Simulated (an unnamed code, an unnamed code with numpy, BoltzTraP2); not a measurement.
# How the level of theory moves the band edges of SiC (Moissanite 3C), part 2 of 2

Wanted: gap, extrema and masses of SiC (Moissanite 3C) under several levels of theory at one cell.

unnamed code; DFT LDA, scalar-relativistic, plane waves, PAW (the session's first sound run).

So far, gap on the ground-state mesh (eV): step 2 (the cell as tabulated, LDA) 1.32; step 6 (self-consistent run, BLYP) 1.70; step 7 (effective masses, BLYP) 1.70; step 8 (ground state, r2SCAN) 1.71; step 9 (curvature at the band edges, r2SCAN) 1.71.

### Step 10. Ground state, PBE

This step: DFT PBE, scalar-relativistic, plane waves, PAW (unnamed code).

Contents of input.yaml:

```yaml
crystal:
  lattice:
    - [0.0, 2.179, 2.179]
    - [2.179, 0.0, 2.179]
    - [2.179, 2.179, 0.0]
  atoms:
    - { symbol: Si, position: [0.0, 0.0, 0.0] }
    - { symbol: C, position: [0.75, 0.75, 0.75] }
kpoints:
  mp_grid: { grid: [10, 10, 10] }
hamiltonian:
  xc: pbe
scf:
  occupations: { method: gaussian, width: 0.01 }
output:
  forces: true
  stress: true
  eigenvalues: true
  populations: true
```

The run is started by

```sh
dft run input.yaml --threads 4 --pin off --max-ram 9216MiB --backend cpu --events-out ev --progress --plain --runs-dir out
```

Numbers of over 12 decimals in the logs are rounded to 6 here.

The program printed:

```text
[...]
Crystal: 2 atoms, lattice volume = 20.692 Å³
Basis set: ecut = 420 eV, 411 PW (Γ), exchange–correlation on 48×48×48 points (8 copies of the dense FFT grid, shifted against one another)
Bands: 8, of which v1, the nominal top of the filled ones, is band 4 counted from 1 (3 counted from 0)
Symmetry: 24 space group operations
[...]
k-points: 47 of 1000 (time reversal used)
[...]
--- Stress (GPa, compression-positive) ---
        3.270199      -0.000000      -0.000000
       -0.000000       3.270199       0.000000
        0.000000       0.000000       3.270199
  P = ⅓ Tr σ = 3.2702 GPa (32.702 kbar)
--- Band table (eV; the first three rows and the last of 47) ---
[...]
--- Löwdin populations: 2 sites ---
  site symbol       q [e]
     0     Si      2.9459
     1      C      4.9773
  spilling = 0.009598 (of n_electrons = 8.000000)
[key lines of the parts left out:]
SCF converged after 6 iterations
Free energy (F): -887.156988 eV
Fermi energy:    10.159343 eV
```

It took 0.51 s on 4 threads of Arm Neoverse V1, shared host; peak memory 0.28 GiB.

Numbers from this step:

- free energy: -887.1570 eV
- pressure: 3.270 GPa
- energy per atom: -443.5785 eV
- gap on the ground-state mesh: 1.359 eV
- direct gap on the ground-state mesh: 4.546 eV

Against step 8 (now PBE and cutoff 420 eV), the gap on the ground-state mesh goes from 1.71 to 1.36 eV and the direct gap on the ground-state mesh goes from 5.05 eV to 4.55 eV.

### Step 11. Curvature at the band edges, PBE

Against step 9, at the same geometry, the functional and the cutoff change.

input.yaml, the sections that differ from step 10:

```yaml
scf:
  occupations: { method: gaussian, width: 0.01 }
  n_extra_bands: 8
output:
  eigenvalues: true
  eigenstates:
    kpoints:
      - [0.0, -0.5, -0.5]
      - [0.0, -0.497225611, -0.497225611]
      - [0.002774389, -0.5, -0.497225611]
      - [0.002774389, -0.497225611, -0.5]
      - [0.001961789, -0.498038211, -0.496076421]
      - [-0.001961789, -0.498038211, -0.5]
      - [0.001961789, -0.496076421, -0.498038211]
      - [-0.001961789, -0.5, -0.498038211]
      [... 98 more points cut here ...]
checkpoint:
  read: start.run
  write: ck
  compress: false
  write_wavefunctions: false
  write_every: 100000
# crystal, kpoints, hamiltonian: as in step 10
```

The program printed:

```text
[...]
Crystal: 2 atoms, lattice volume = 20.692 Å³
Basis set: ecut = 420 eV, 411 PW (Γ)
Bands: 12, of which v1, the nominal top of the filled ones, is band 4 counted from 1 (3 counted from 0)
Symmetry: 24 space group operations
[...]
k-points: 47 of 1000 (time reversal used)
[...]
Fermi energy:    10.159334 eV
[...]
--- Band table (eV; the first three rows and the last of 47) ---
  k-point 0: bands = [-5.9243, 9.4796, 9.4796, 9.4796, 15.6933, 16.7893, 16.7893, 16.7893, ... 4 higher]
  k-point 1: bands = [-5.7289, 8.4712, 9.3460, 9.3460, 15.9607, 17.0320, 17.0320, 17.0581, ... 4 higher]
  k-point 2: bands = [-5.1514, 6.3515, 9.0392, 9.0392, 15.6774, 17.3902, 17.3902, 18.2526, ... 4 higher]
  k-point 46: bands = [-0.6988, 2.3441, 4.6856, 4.9084, 14.1642, 17.5362, 19.5053, 20.6798, ... 4 higher]
[key lines of the parts left out:]
SCF converged after 2 iterations
Free energy (F): -887.156991 eV
```

Run time: 0.95 s. Hardware: 4 threads; peak memory 0.26 GiB.

This step gave:

| Quantity | Value |
| --- | --- |
| gap | 1.359 eV |
| least direct gap at the extrema | 4.546 eV |

Principal masses from central differences at 0.008 and 0.03 1/Å; none where several bands meet, where no mass tensor could be fitted or where the gap at the point is too small for a parabola. Band extrema:

| band | point | k1 | k2 | k3 | valleys in the zone | degeneracy | E - E_VBM (eV) | direct gap there (eV) | m1 (m_e) | m2 (m_e) | m3 (m_e) | DOS mass of one valley (m_e) | conductivity mass (m_e) | non-parabolicity (1/eV) |
| --- | --- | --- | --- | --- | --- | --- | --- | --- | --- | --- | --- | --- | --- | --- |
| conduction | X | 0 | -0.5 | -0.5 | 3 | 1 | 1.359 | 4.546 | 0.218 | 0.218 | 0.631 | 0.311 | 0.279 | - |
| valence | Γ | 0 | 0 | 0 | 1 | 3 | 0 | 6.214 | - | - | - | - | - | - |

The gap goes from 1.32 eV at the first level to 1.36 eV.

### Step 12. Self-consistent run, PBEsol

The same cell under PBEsol, so that only the level of theory changes.

This step: DFT PBEsol, scalar-relativistic, plane waves, PAW (unnamed code).

input.yaml, the sections that differ from step 11:

```yaml
hamiltonian:
  xc: pbesol
scf:
  occupations: { method: gaussian, width: 0.01 }
output:
  forces: true
  stress: true
  eigenvalues: true
  populations: true
# crystal, kpoints: as in step 11
# checkpoint: removed
```

The program printed:

```text
[...]
Crystal: 2 atoms, lattice volume = 20.692 Å³
Basis set: ecut = 420 eV, 411 PW (Γ), exchange–correlation on 48×48×48 points (8 copies of the dense FFT grid, shifted against one another)
Bands: 8, of which v1, the nominal top of the filled ones, is band 4 counted from 1 (3 counted from 0)
Symmetry: 24 space group operations
[...]
k-points: 47 of 1000 (time reversal used)
[...]
--- Stress (GPa, compression-positive) ---
       -0.178590       0.000000       0.000000
        0.000000      -0.178590       0.000000
       -0.000000       0.000000      -0.178590
  P = ⅓ Tr σ = -0.1786 GPa (-1.786 kbar)
--- Band table (eV; the first three rows and the last of 47) ---
[...]
--- Löwdin populations: 2 sites ---
  site symbol       q [e]
     0     Si      2.9637
     1      C      4.9597
  spilling = 0.009566 (of n_electrons = 8.000000)
[key lines of the parts left out:]
SCF converged after 6 iterations
Free energy (F): -868.706023 eV
Fermi energy:    10.040162 eV
```

It took 0.58 s on 4 threads; peak memory 0.28 GiB; 1.7 s of CPU time.

Numbers from this step:

```yaml
free_energy: -868.7060 eV
pressure: -0.1786 GPa
energy_per_atom: -434.3530 eV
gap_on_the_ground_state_mesh: 1.244 eV
direct_gap_on_the_ground_state_mesh: 4.453 eV
```

Against step 10 (now PBEsol), the gap on the ground-state mesh goes from 1.36 to 1.24 eV and the direct gap on the ground-state mesh goes from 4.55 eV to 4.45 eV.

### Step 13. Effective masses, PBEsol

Against step 11, at the same geometry, the functional changes.

input.yaml, the sections that differ from step 12:

```yaml
scf:
  occupations: { method: gaussian, width: 0.01 }
  n_extra_bands: 8
output:
  eigenvalues: true
  eigenstates:
    kpoints:
      - [0.0, -0.5, -0.5]
      - [0.0, -0.497225611, -0.497225611]
      - [0.002774389, -0.5, -0.497225611]
      - [0.002774389, -0.497225611, -0.5]
      - [0.001961789, -0.498038211, -0.496076421]
      - [-0.001961789, -0.498038211, -0.5]
      - [0.001961789, -0.496076421, -0.498038211]
      - [-0.001961789, -0.5, -0.498038211]
      [... 98 more points cut here ...]
checkpoint:
  read: start.run
  write: ck
  compress: false
  write_wavefunctions: false
  write_every: 100000
# crystal, kpoints, hamiltonian: as in step 12
```

The program printed:

```text
[...]
Crystal: 2 atoms, lattice volume = 20.692 Å³
Basis set: ecut = 420 eV, 411 PW (Γ)
Bands: 12, of which v1, the nominal top of the filled ones, is band 4 counted from 1 (3 counted from 0)
Symmetry: 24 space group operations
[...]
k-points: 47 of 1000 (time reversal used)
[...]
Fermi energy:    10.040162 eV
[...]
--- Band table (eV; the first three rows and the last of 47) ---
  k-point 0: bands = [-6.0029, 9.4183, 9.4183, 9.4183, 15.5856, 16.6610, 16.6610, 16.6610, ... 4 higher]
  k-point 1: bands = [-5.8067, 8.4036, 9.2835, 9.2835, 15.8430, 16.9050, 16.9050, 16.9360, ... 4 higher]
  k-point 2: bands = [-5.2266, 6.2736, 8.9747, 8.9747, 15.5503, 17.2620, 17.2620, 18.1259, ... 4 higher]
  k-point 46: bands = [-0.7213, 2.2600, 4.5681, 4.7906, 14.0137, 17.3802, 19.3695, 20.5237, ... 4 higher]
[key lines of the parts left out:]
SCF converged after 2 iterations
Free energy (F): -868.706028 eV
```

Wall time 1 s (4 threads); peak memory 0.26 GiB.

Numbers from this step:

- gap: 1.244 eV
- least direct gap at the extrema: 4.453 eV

Principal masses from central differences at 0.008 and 0.03 1/Å; none where several bands meet, where no mass tensor could be fitted or where the gap at the point is too small for a parabola. Band extrema:

| band | point | k1 | k2 | k3 | valleys in the zone | degeneracy | E - E_VBM (eV) | direct gap there (eV) | m1 (m_e) | m2 (m_e) | m3 (m_e) | DOS mass of one valley (m_e) | conductivity mass (m_e) | non-parabolicity (1/eV) |
| --- | --- | --- | --- | --- | --- | --- | --- | --- | --- | --- | --- | --- | --- | --- |
| conduction | X | 0 | -0.5 | -0.5 | 3 | 1 | 1.244 | 4.453 | 0.217 | 0.217 | 0.638 | 0.311 | 0.278 | - |
| valence | Γ | 0 | 0 | 0 | 1 | 3 | 0 | 6.167 | - | - | - | - | - | - |

The gap goes from 1.32 eV at the first level to 1.24 eV.

### Step 14. The levels side by side

This step: a comparison of the levels above (unnamed code with numpy post-processing).

Conductivity masses. Electrons: from the curvature at the edge. Holes: thermal values at 300 K, over all valleys and branches. CPU times add up the ground-state, band and mass runs of each level on shared hosts; where the first level's ground state is a relaxation, they do not compare like with like.

| level | gap (eV) | VBM | CBM | electron conductivity mass (mₑ) | hole conductivity mass (mₑ) | CPU (s) |
| --- | --- | --- | --- | --- | --- | --- |
| LDA, PAW | 1.317 | Γ | X | 0.286 | 0.577 | 14 |
| PBE, spin-orbit coupling, PAW | 1.355 | Γ | X | 0.279 | 0.595 | 56 |
| BLYP, PAW | 1.701 | Γ | X | 0.296 | 0.607 | 14 |
| r2SCAN, PAW | 1.714 | Γ | X | 0.288 | 0.547 | 21 |
| PBE, PAW | 1.359 | Γ | X | 0.279 | 0.579 | 13 |
| PBEsol, PAW | 1.244 | Γ | X | 0.278 | 0.57 | 14 |

### Step 15. Results

```json
{"LDA, PAW": "gap 1.32 eV, Γ to X, electron conductivity mass 0.286 mₑ", "PBE, spin-orbit coupling, PAW": "gap 1.35 eV, Γ to X, electron conductivity mass 0.279 mₑ", "BLYP, PAW": "gap 1.70 eV, Γ to X, electron conductivity mass 0.296 mₑ", "r2SCAN, PAW": "gap 1.71 eV, Γ to X, electron conductivity mass 0.288 mₑ", "PBE, PAW": "gap 1.36 eV, Γ to X, electron conductivity mass 0.279 mₑ", "PBEsol, PAW": "gap 1.24 eV, Γ to X, electron conductivity mass 0.278 mₑ"}
```

What this shows: The electron mass moves less than the gap (0.28 to 0.30 mₑ), so the choice among these levels matters little for it. At the common cell the levels leave pressures from -4.4 to 7.8 GPa; each relaxed on its own would give another gap. Spin–orbit coupling changes the gap by 0.00 eV. Every level here is semilocal, and such functionals tend to give gaps that are too small, so their spread is no measure of the error. All levels share one cell, so the differences come from the level of theory, with the cutoffs and files that go with it.

[Launcher and loader lines and one remark on files are left out of these logs.]

[Logs are printed without paths, hosts, clocks, repeated set-up lines and the standing remarks that a program may print on its own settings, such as how far it seeks lower states.]

[Hosts, paths, dates, database ids (printed as entryN), source tags and the programs' standing remarks are cut or masked in the printed files.]
